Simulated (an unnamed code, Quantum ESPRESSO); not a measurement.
# HfO2 (Fm-3m): faulty phonon inputs, part 2 of 2

Wanted: the program's answer to mistakes in the inputs for HfO2 (Fm-3m).

Quantum ESPRESSO 7.5; DFT LDA, scalar-relativistic, plane waves, JTH PAW pseudopotentials.

So far. Step 3 (Linear response on the mesh): The acoustic modes at Γ come out as far as 0.4 cm⁻¹ from zero, where they should vanish, a small numerical error; the Born charges miss their sum rule by 0.0016 e, which is good.

### Step 5. Zone-centre response: a cutoff far too low

The response is run on the faulty ground state of the step before.

Contents of ph.in:

```
phonons
 &inputph
    prefix='x',
    outdir='./tmp',
    fildyn='b.dyn',
    tr2_ph=1.0d-18,
    epsil=.true.,
    niter_ph=50,
 /
0.000000000000 0.000000000000 0.000000000000
```

On the command line:

```
$ OMP_NUM_THREADS=1 mpirun -n 4 ph.x -nk 4 -in ph.in > ph.out
```

The log of the run:

```text
[banners, grids, parts of the stress and lines that vanish by symmetry left out]
[banner, memory and clock lines left out]
Program PHONON v.7.5

     ./tmp/x.save/

     file Hf.upf: wavefunction(s)  5S 5P 6P 5D 0D renormalized
     file O.upf: wavefunction(s)  0S 2P 0P renormalized

     IMPORTANT: XC functional enforced from input :
     Exchange-correlation= PW
                           (   1   4   0   0   0   0   0)
     Any further DFT definition will be discarded
     Please, verify this is what you really want

     G-vector sticks info

     Check: negative core charge=   -0.000426
     Reading collected, re-writing distributed wavefunctions in ./tmp/

     Number and degeneracy of irreps per q-point
       N         xq(1)         xq(2)         xq(3)   N irreps
       1   0.000000000   0.000000000   0.000000000       3
        3   3   3

     Calculation of q =    0.0000000   0.0000000   0.0000000

     phonons

     bravais-lattice index     =            2
     lattice parameter (alat)  =       9.4076  a.u.
     unit-cell volume          =     208.1468 (a.u.)^3
     number of atoms/cell      =            3
     number of atomic types    =            2
     kinetic-energy cut-off    =      10.0000  Ry
     charge density cut-off    =      50.0000  Ry
     convergence threshold     =      1.0E-18
     beta                      =       0.7000
     number of iterations used =            4
     Exchange-correlation= PW
                           (   1   4   0   0   0   0   0)

     celldm(1)=    9.40755  celldm(2)=    0.00000  celldm(3)=    0.00000
     celldm(4)=    0.00000  celldm(5)=    0.00000  celldm(6)=    0.00000

     crystal axes: (cart. coord. in units of alat)
               a(1) = ( -0.5000  0.0000  0.5000 )
               a(2) = (  0.0000  0.5000  0.5000 )
               a(3) = ( -0.5000  0.5000  0.0000 )

     reciprocal axes: (cart. coord. in units 2 pi/alat)
               b(1) = ( -1.0000 -1.0000  1.0000 )
               b(2) = (  1.0000  1.0000  1.0000 )
               b(3) = ( -1.0000  1.0000 -1.0000 )

     Atoms inside the unit cell:

     Cartesian axes

     site n.  atom      mass           positions (alat units)
        1  Hf    178.4900   tau(    1) = (    0.00000    0.00000    0.00000  )
        2  O      15.9990   tau(    2) = (   -0.75000    0.75000    0.75000  )
        3  O      15.9990   tau(    3) = (   -0.25000    0.25000    0.25000  )

     Computing dynamical matrix for
                    q = (   0.0000000   0.0000000   0.0000000 )

     49 Sym.Ops. (with q -> -q+G )

     G cutoff =  112.0891  (   1243 G-vectors)     FFT grid: ( 15, 15, 15)
     G cutoff =   89.6713  (    893 G-vectors)  smooth grid: ( 15, 15, 15)
     number of k points=    29
                       cart. coord. in units 2pi/alat
        k(    1) = (   0.0000000   0.0000000   0.0000000), wk =   0.0039062
        k(    2) = (  -0.1250000   0.1250000  -0.1250000), wk =   0.0312500
        k(    3) = (  -0.2500000   0.2500000  -0.2500000), wk =   0.0312500
        [... further k-points left out ...]

     PseudoPot. # 1 for Hf read from file:
     ./pseudo/Hf.upf
     Pseudo is Projector augmented-wave + core cor, Zval = 12.0
     Shape of augmentation charge: SINC**2
     Using radial grid of 1119 points,  6 beta functions with:
                l(1) =   0
                l(2) =   0
                l(3) =   1
                l(4) =   1
                l(5) =   2
                l(6) =   2
     Q(r) pseudized with 0 coefficients

     PseudoPot. # 2 for O  read from file:
     ./pseudo/O.upf
     Pseudo is Projector augmented-wave + core cor, Zval =  6.0
     Shape of augmentation charge: SINC**2
     Using radial grid of  943 points,  4 beta functions with:
                l(1) =   0
                l(2) =   0
                l(3) =   1
                l(4) =   1
     Q(r) pseudized with 0 coefficients

     Mode symmetry, O_h (m-3m)  point group:

     Electric field:
     Dielectric constant
     Born effective charges as d Force / d E

     Atomic displacements:
     There are    3 irreducible representations

     Representation     1      3 modes -  To be done

     Representation     2      3 modes -  To be done

     Representation     3      3 modes -  To be done

     Alpha used in Ewald sum =   0.5000

     Electric Fields Calculation

      iter #   1   av.it.:   8.1
      thresh= 1.000E-02 alpha_mix =  0.700 |ddv_scf|^2 =  4.384E-07

      iter #   2   av.it.:  13.3
      thresh= 6.621E-05 alpha_mix =  0.700 |ddv_scf|^2 =  4.977E-09

      iter #   3   av.it.:  12.6
      thresh= 7.055E-06 alpha_mix =  0.700 |ddv_scf|^2 =  3.375E-10

      iter #   4   av.it.:  12.8
      thresh= 1.837E-06 alpha_mix =  0.700 |ddv_scf|^2 =  5.686E-13

      iter #   5   av.it.:  13.4
      thresh= 7.541E-08 alpha_mix =  0.700 |ddv_scf|^2 =  5.546E-15

      iter #   6   av.it.:  13.4
      thresh= 7.447E-09 alpha_mix =  0.700 |ddv_scf|^2 =  5.780E-17

      iter #   7   av.it.:  12.4
      thresh= 7.602E-10 alpha_mix =  0.700 |ddv_scf|^2 =  4.826E-18

      iter #   8   av.it.:  12.5
      thresh= 2.197E-10 alpha_mix =  0.700 |ddv_scf|^2 =  5.000E-21

     End of electric fields calculation

          Dielectric constant in cartesian axis

          (       6.467021847      -0.000000000       0.000000000 )
          (      -0.000000000       6.467021847       0.000000000 )
          (       0.000000000       0.000000000       6.467021847 )

          Effective charges (d Force / dE) in cartesian axis without acoustic sum rule applied (asr)

           atom    1  Hf    Mean Z*:        4.48898
      Ex  (        4.48898       -0.00000        0.00000 )
      Ey  (       -0.00000        4.48898       -0.00000 )
      Ez  (        0.00000       -0.00000        4.48898 )
           atom    2  O     Mean Z*:       -1.21720
      Ex  (       -1.21720       -0.00000        0.00000 )
      Ey  (       -0.00000       -1.21720        0.00000 )
      Ez  (        0.00000        0.00000       -1.21720 )
           atom    3  O     Mean Z*:       -1.21720
      Ex  (       -1.21720       -0.00000       -0.00000 )
      Ey  (       -0.00000       -1.21720       -0.00000 )
      Ez  (        0.00000        0.00000       -1.21720 )

          Effective charges Sum: Mean:        2.05458
              2.05458       -0.00000        0.00000
             -0.00000        2.05458        0.00000
              0.00000       -0.00000        2.05458

          Effective charges (d Force / dE) in cartesian axis with asr applied:
           atom    1  Hf    Mean Z*:        3.80412
      E*x (        3.80412        0.00000        0.00000 )
      E*y (        0.00000        3.80412       -0.00000 )
      E*z (       -0.00000       -0.00000        3.80412 )
           atom    2  O     Mean Z*:       -1.90206
      E*x (       -1.90206        0.00000        0.00000 )
      E*y (        0.00000       -1.90206        0.00000 )
      E*z (        0.00000        0.00000       -1.90206 )
           atom    3  O     Mean Z*:       -1.90206
      E*x (       -1.90206       -0.00000       -0.00000 )
      E*y (       -0.00000       -1.90206       -0.00000 )
      E*z (       -0.00000        0.00000       -1.90206 )

     Representation #   1 modes #   1   2   3

     Self-consistent Calculation

      iter #   1   av.it.:   9.6
      thresh= 1.000E-02 alpha_mix =  0.700 |ddv_scf|^2 =  1.255E-05

      iter #   2   av.it.:  13.9
      thresh= 3.542E-04 alpha_mix =  0.700 |ddv_scf|^2 =  5.432E-07

      iter #   3   av.it.:  13.6
      thresh= 7.370E-05 alpha_mix =  0.700 |ddv_scf|^2 =  7.000E-10

      iter #   4   av.it.:  13.5
      thresh= 2.646E-06 alpha_mix =  0.700 |ddv_scf|^2 =  4.360E-12

      iter #   5   av.it.:  12.7
      thresh= 2.088E-07 alpha_mix =  0.700 |ddv_scf|^2 =  1.565E-14

      iter #   6   av.it.:  13.4
      thresh= 1.251E-08 alpha_mix =  0.700 |ddv_scf|^2 =  2.677E-16

[...]
End of self-consistent calculation

     Convergence has been achieved

     Representation #   2 modes #   4   5   6

     Self-consistent Calculation

[...]
End of self-consistent calculation

     Convergence has been achieved

     Representation #   3 modes #   7   8   9

     Self-consistent Calculation

[...]
iter #   2   av.it.:  13.5
      thresh= 3.569E-04 alpha_mix =  0.700 |ddv_scf|^2 =  3.001E-07

      iter #   3   av.it.:  13.8
      thresh= 5.478E-05 alpha_mix =  0.700 |ddv_scf|^2 =  3.695E-09

      iter #   4   av.it.:  13.4
      thresh= 6.079E-06 alpha_mix =  0.700 |ddv_scf|^2 =  9.303E-11

      iter #   5   av.it.:  12.8
      thresh= 9.645E-07 alpha_mix =  0.700 |ddv_scf|^2 =  1.319E-12

      iter #   6   av.it.:  13.4
      thresh= 1.149E-07 alpha_mix =  0.700 |ddv_scf|^2 =  4.572E-15

      iter #   7   av.it.:  13.6
      thresh= 6.762E-09 alpha_mix =  0.700 |ddv_scf|^2 =  1.749E-17

      iter #   8   av.it.:  12.4
      thresh= 4.182E-10 alpha_mix =  0.700 |ddv_scf|^2 =  9.966E-19

     End of self-consistent calculation

     Convergence has been achieved

     Number of q in the star =    1
     List of q in the star:
          1   0.000000000   0.000000000   0.000000000

          Dielectric constant in cartesian axis

          (       6.467021847      -0.000000000       0.000000000 )
          (      -0.000000000       6.467021847       0.000000000 )
          (       0.000000000       0.000000000       6.467021847 )

          Effective charges (d Force / dE) in cartesian axis without acoustic sum rule applied (asr)

           atom    1  Hf    Mean Z*:        4.48898
      Ex  (        4.48898       -0.00000        0.00000 )
      Ey  (       -0.00000        4.48898       -0.00000 )
      Ez  (        0.00000       -0.00000        4.48898 )
           atom    2  O     Mean Z*:       -1.21720
      Ex  (       -1.21720       -0.00000        0.00000 )
      Ey  (       -0.00000       -1.21720        0.00000 )
      Ez  (        0.00000        0.00000       -1.21720 )
           atom    3  O     Mean Z*:       -1.21720
      Ex  (       -1.21720       -0.00000       -0.00000 )
      Ey  (       -0.00000       -1.21720       -0.00000 )
      Ez  (        0.00000        0.00000       -1.21720 )

          Effective charges Sum: Mean:        2.05458
              2.05458       -0.00000        0.00000
             -0.00000        2.05458        0.00000
              0.00000       -0.00000        2.05458

          Effective charges (d Force / dE) in cartesian axis with asr applied:
           atom    1  Hf    Mean Z*:        3.80412
      E*x (        3.80412        0.00000        0.00000 )
      E*y (        0.00000        3.80412       -0.00000 )
      E*z (       -0.00000       -0.00000        3.80412 )
           atom    2  O     Mean Z*:       -1.90206
      E*x (       -1.90206        0.00000        0.00000 )
      E*y (        0.00000       -1.90206        0.00000 )
      E*z (        0.00000        0.00000       -1.90206 )
           atom    3  O     Mean Z*:       -1.90206
      E*x (       -1.90206       -0.00000       -0.00000 )
      E*y (       -0.00000       -1.90206       -0.00000 )
      E*z (       -0.00000        0.00000       -1.90206 )

     Diagonalizing the dynamical matrix

     q = (    0.000000000   0.000000000   0.000000000 )

 **************************************************************************
     freq (    1) =       0.572408 [THz] =      19.093488 [cm-1]
     freq (    2) =       0.572408 [THz] =      19.093488 [cm-1]
     freq (    3) =       0.572408 [THz] =      19.093488 [cm-1]
     freq (    4) =      13.298211 [THz] =     443.580562 [cm-1]
     freq (    5) =      13.298211 [THz] =     443.580562 [cm-1]
     freq (    6) =      13.298211 [THz] =     443.580562 [cm-1]
     freq (    7) =      25.419465 [THz] =     847.902069 [cm-1]
     freq (    8) =      25.419465 [THz] =     847.902069 [cm-1]
     freq (    9) =      25.419465 [THz] =     847.902069 [cm-1]
 **************************************************************************

     Mode symmetry, O_h (m-3m)  point group:

     freq (   1-   3) =         19.1  [cm-1]   --> T_1u G_15  G_4- I
     freq (   4-   6) =        443.6  [cm-1]   --> T_1u G_15  G_4- I
     freq (   7-   9) =        847.9  [cm-1]   --> T_2g G_25' G_5+ R
```

The run ended normally, but on settings that are not sound.

The fault: a cutoff far too low; the modes run from 19 to 848 cm⁻¹, where the sound run has 0 to 608 cm⁻¹.

The basis can't describe the potentials; the cutoff belongs at or above the value recommended for the files.

### Step 6. What came out

```json
{
 "A cutoff far too low (pw.x)": "ran to the end; the pressure is -459.2 GPa against 0.03 GPa in the sound run",
 "A cutoff far too low (ph.x)": "ran to the end; the modes run from 19 to 848 cm⁻¹, where the sound run has 0 to 608 cm⁻¹"
}
```

In words: It runs on without an error for a cutoff far too low; there the results, not the exit status, have to be read.

[Host names and launcher messages were left out of these logs when they were recorded.]

[Logs are printed without paths, hosts, clocks, repeated set-up lines and the standing remarks that a program may print on its own settings, such as how far it seeks lower states.]

[Hosts, paths, dates, database ids (printed as entryN), source tags and the programs' standing remarks are cut or masked in the printed files.]
